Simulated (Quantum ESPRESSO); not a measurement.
# BaLiF3: electronic free energy of the static lattice less the lowest against volume, fitted and tested on a withheld row

System: BaLiF3, 1 Ba, 1 Li and 3 F in the cell, space group Pm-3m. From the study “BaLiF3 (Pm-3m): phonon frequency against volume, with a fit”.

Method: DFT LDA, scalar-relativistic, plane waves, GBRV ultrasoft pseudopotentials (Quantum ESPRESSO 7.5). Settings shared by all rows: cutoff 55 Ry, 8×8×8 k-mesh, fixed occupations, SCF threshold 1.00e-12 Ry.

Each row is one run; the cell is scaled evenly and the fractional positions agree within 0.0002.

The table, with one value held back (times on 4 MPI ranks of Arm Neoverse V2, shared host):

```tsv
volume (Å³/atom)	electronic free energy of the static lattice less the lowest (meV/atom)	time
11.164	14.22	13 s
11.52	3.39	14 s
11.877	0.00	14 s
12.233	?	14 s
12.589	10.99	14 s
```

**Question.** Choose a law, fit it, and give the withheld electronic free energy of the static lattice less the lowest (volume = 12.233 Å³/atom).

**Law.** Energy against volume follows the Birch–Murnaghan form, which is a polynomial in the Eulerian strain: second order (which fixes B′ at 4), a parabola in t = (V/11.877)^(−2/3) − 1. In symbols, E = c0 + c1 t + c2 t², with electronic free energy of the static lattice less the lowest in meV/atom.

**Fit.** Least squares on 4 rows gives c0 = -0.037168, c1 = 8.1428 and c2 = 7827.29.

```tsv
volume (Å³/atom)	t	computed	fit	computed − fit
11.164	0.042137	14.22	14.203	0.017
11.52	0.020554	3.39	3.437	-0.047
11.877	0	0.00	-0.037	0.037
12.589	-0.03807	10.99	10.997	-0.007
```

The slope vanishes at t = -5.20e-4, so the minimum lies at V = 11.877 × (1 + t)^(−3/2) = 11.89 Å³/atom. There B = V d²E/dV² = (4/9)(1 + t)² (d²E/dt²) / V = 93.7 GPa.

**Prediction.** At volume = 12.233 Å³/atom, t = -0.019496, so the law predicts 2.779 meV/atom. The computed value is 2.85 meV/atom, 0.071 above the prediction. The row lies between fitted rows, so this is an interpolation.

[Host names and launcher messages were left out of these logs when they were recorded.]

[Logs are printed without paths, hosts, clocks, repeated set-up lines and the standing remarks that a program may print on its own settings, such as how far it seeks lower states.]

[Hosts, paths, dates, database ids (printed as entryN), source tags and the programs' standing remarks are cut or masked in the printed files.]
